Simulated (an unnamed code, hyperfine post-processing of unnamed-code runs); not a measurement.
# Muon sites in LuPO4, part 2 of 2

Aim: the sites at which an implanted muon comes to rest in LuPO4, and what a muon-spin experiment would see there. The muon is a hydrogen atom in the runs.

unnamed code; PBE.

So far. Step 3 (Start at (0.156, 0.151, 0.663), neutral cell): Nearest to the muon at the end: O 1.83 Å, O 1.84 Å, O 1.96 Å, O 2.03 Å, Lu 2.04 Å, O 2.05 Å. The cell's moment is 1.00 μB; no contact coupling was obtained. Step 4 (Start at (0.952, 1.215, 0.511), cell charge +1): Nearest to the muon at the end: O 1.02 Å, O 1.55 Å, P 2.11 Å, O 2.17 Å, Lu 2.23 Å, O 2.28 Å. The second moment of the nuclear dipoles gives a zero-field width Δ of 0.162 μs⁻¹.

### Step 5. Start at (1.205, 1.297, 0.417), neutral cell

Level of this step: DFT, PBE, plane-wave PAW, PAW set soft_1, collinear spin, scalar-relativistic (unnamed code).

The electron is added to the relaxed positive state, to see whether it binds there.

input.yaml reads:

```yaml
crystal:
  lattice:
    - [4.552, 0.0, 0.0]
    - [0.0, 4.552, 0.0]
    - [2.276, 2.276, 5.1965]
  atoms:
    - { symbol: Lu, position: [0.4920922715, 0.5011625813, -0.0073205212] }
    - { symbol: Lu, position: [0.2303247849, 0.7428454585, 0.5102078462] }
    - { symbol: P, position: [-0.0191054229, -0.0061805827, 0.0094710239] }
    - { symbol: P, position: [0.7056481378, 0.2314582483, 0.5194510465] }
    - { symbol: O, position: [0.7913714391, 0.9192436388, 0.6596307255] }
    - { symbol: O, position: [0.6590718917, 0.7718715832, 0.1697339022] }
    - { symbol: O, position: [0.5178256606, 0.4204758988, 0.6614697972] }
    - { symbol: O, position: [0.1473911165, 0.0511392085, 0.1682526373] }
    - { symbol: O, position: [0.924905862, 0.3177111352, 0.8468074708] }
    - { symbol: O, position: [0.0565318711, 0.4438025843, 0.3565646782] }
    - { symbol: O, position: [0.2007430319, 0.8319593283, 0.8464966817] }
    - { symbol: O, position: [0.5399628596, 0.1925275299, 0.3542304793] }
    - { symbol: H, position: [1.2048564962, 1.2966933876, 0.4165042324], spin: 0.8 }
magnetization:
  spin_polarized: true
kpoints:
  mp_grid: { grid: [3, 3, 2] }
scf:
  lower_state_search: "off"
  occupations: { method: fermi_dirac, width: 0.02 }
hamiltonian:
  xc: pbe
  pseudopotentials: { kind: paw, paw: { folder: soft_1 } }
output:
  forces: true
# [... lines on directions and stored grids left out ...]
relax:
  f_tol: 0.03
  max_steps: 35
```

Launch:

```
$ dft run input.yaml --threads 4 --pin off --max-ram 8192MiB --backend cpu --events-out ev --progress --plain --runs-dir out
```

Numbers of over 12 decimals in the logs are rounded to 6 here.

What it wrote:

```text
[...]
Crystal: 13 atoms, lattice volume = 107.675 Å³
Basis set: ecut = 420 eV, 2121 PW (Γ), exchange–correlation on 64×64×90 points (8 copies of the dense FFT grid, shifted against one another)
Bands: 68, of which v1, the nominal top of the filled ones, is band 55 counted from 1 (54 counted from 0)
Symmetry: 1 space group operations
[...]
k-points: 10 of 18 (time reversal used)
[...]
Starting moments: Σ|m| = 0.8 μB on 1 of 13 sites
[...]
SCF iter   1: F=—  HF=-35555.113606 eV  |F-HF|=—  |Δ(HF+E_count)|=         —  Δρ=8.14e-2 (↑8.14e-2 ↓7.96e-2)  dr2=4.72e1  dr2_m=2.44e-1  M=0.175 μB ∫|m|=0.310 μB  β_m=0.30  ethr=3.10e-3  ⟨swp⟩=7.0  Hψ=6596  notcnv=0  defer=26
[...]
spin=Collinear: Kerker preconditioning applied to the charge; magnetization (m = ρ↑ − ρ↓) channel mixes plain (no charge-response kernel on spin).
[...]
max |Σ_I F_I| component: 1.03e-4 eV/Å
--- Band table (eV; the first three rows and the last of 20) ---
[...]
--- Relaxed structure (10 steps of the walk, 10 accepted, 0 SCFs on fresh bases) ---
  F+E_penalty+E_count = -35541.14867118 eV   max|allowed force component| = 9.362e-3 eV/Å
  atoms:
    - { symbol: Lu, position: [0.484086, 0.504073, -0.00452109] }
    - { symbol: Lu, position: [0.232168, 0.761950, 0.500676] }
    - { symbol: P, position: [-0.025955, 1.3724622698388193e-5, 0.00502578] }
    - { symbol: P, position: [0.734052, 0.257860, 0.492348] }
    - { symbol: O, position: [0.771571, 0.921989, 0.651062] }
    - { symbol: O, position: [0.646293, 0.787971, 0.159615] }
    - { symbol: O, position: [0.509989, 0.414126, 0.654593] }
    - { symbol: O, position: [0.153371, 0.065742, 0.152789] }
    - { symbol: O, position: [0.920371, 0.321707, 0.836624] }
    - { symbol: O, position: [0.053797, 0.483437, 0.336237] }
    - { symbol: O, position: [0.176796, 0.812619, 0.858299] }
    - { symbol: O, position: [0.597923, 0.202392, 0.315570] }
    - { symbol: H, position: [1.197158, 1.180831, 0.553184] }
[key lines of the parts left out:]
SCF converged after 7 iterations
Magnetization: 1.0000 μB (55.0000 up, 54.0000 down)
Free energy (F): -35541.148671 eV
Fermi energy:    16.585419 eV
```

The job ended after 79 s (4 threads of Arm Neoverse V1, shared host; peak memory 0.56 GiB).

Relaxation path:

| step | energy less that of the first step (eV) | largest force component (eV/Å) |
| --- | --- | --- |
| 1 | 0.0000 | 0.9743 |
| 2 | -0.0848 | 1.0453 |
| 3 | -0.5908 | 1.8391 |
| 4 | -0.9200 | 1.5266 |
| 5 | -1.2820 | 1.5889 |
| 6 | -1.6202 | 0.8487 |
| 7 | -1.6495 | 0.6466 |
| 8 | -1.6746 | 0.2115 |
| 9 | -1.6766 | 0.0303 |
| 10 | -1.6767 | 0.0094 |

The atoms that moved most (Å):

| atom | dx | dy | dz | length |
| --- | --- | --- | --- | --- |
| H13 | 0.276 | -0.216 | 0.710 | 0.792 |
| O12 | 0.176 | -0.043 | -0.201 | 0.270 |
| O10 | -0.059 | 0.134 | -0.106 | 0.181 |
| P4 | 0.068 | 0.058 | -0.141 | 0.167 |
| O11 | -0.082 | -0.061 | 0.061 | 0.119 |
| O5 | -0.110 | -0.007 | -0.045 | 0.119 |
| O6 | -0.081 | 0.050 | -0.053 | 0.109 |
| O8 | -0.008 | 0.031 | -0.080 | 0.087 |

The relaxed structure:

```xyz
13
Lattice="4.5520 0.0000 0.0000 0.0000 4.5520 0.0000 2.2760 2.2760 5.1965" Properties=species:S:1:pos:R:3 pbc="T T T"
Lu    2.1933    2.2843   -0.0235
Lu    2.1964    4.6079    2.6018
P    -0.1067    0.0115    0.0261
P     4.4620    2.2944    2.5585
O     4.9940    5.6787    3.3832
O     3.3052    3.9501    0.8294
O     3.8113    3.3750    3.4016
O     1.0459    0.6470    0.7940
O     6.0937    3.3686    4.3475
O     1.0102    2.9659    1.7473
O     2.7583    5.6525    4.4602
O     3.4400    1.6395    1.6399
H     6.7085    6.6342    2.8746
```

Nearest to the muon at the end: O 1.83 Å, O 1.84 Å, O 1.96 Å, O 2.03 Å, Lu 2.04 Å, O 2.05 Å. The cell's moment is 1.00 μB; no contact coupling was obtained.

### Step 6. The sites together

| start | cell charge | energy above the lowest of this charge (eV) | nearest atoms (Å) | A_iso (MHz) | Δ (μs⁻¹) |
| --- | --- | --- | --- | --- | --- |
| 1 | +1 | 0.00 | O 1.06, O 1.35 | - | 0.171 |
| 1 | 0 | 0.00 | O 1.83, O 1.84 | - | - |
| 2 | +1 | 0.16 | O 1.02, O 1.55 | - | 0.162 |
| 2 | 0 | 0.00 | O 1.83, O 1.84 | - | - |

### Step 7. What came out

* lowest site found, positive muon: O 1.06, O 1.35 Å; Δ 0.171 μs⁻¹
* lowest site found, neutral cell: O 1.83, O 1.84 Å; no coupling read

**Reading.** The positive muon binds to one O at 1.06 Å. In zero field the polarisation of the positive muon would relax on a scale of 1/Δ = 5.8 μs. Two starts end with the same nearest neighbours, probably on sites alike in the crystal; the cell's shape and the force tolerance can still part their energies a little. Only a few starting points were tried, so a lower site may exist. The muon is held at rest: its zero-point motion, several tenths of an eV, can reorder sites and changes contact couplings. A charged cell sits in a uniform background, and the muon's images lie only 4.6 Å apart, which can shift site energies by tenths of an eV. Semilocal functionals tend to spread the electron of a neutral centre too far.

[Logs are printed without paths, hosts, clocks, repeated set-up lines and the standing remarks that a program may print on its own settings, such as how far it seeks lower states.]

[Hosts, paths, dates, database ids (printed as entryN), source tags and the programs' standing remarks are cut or masked in the printed files.]
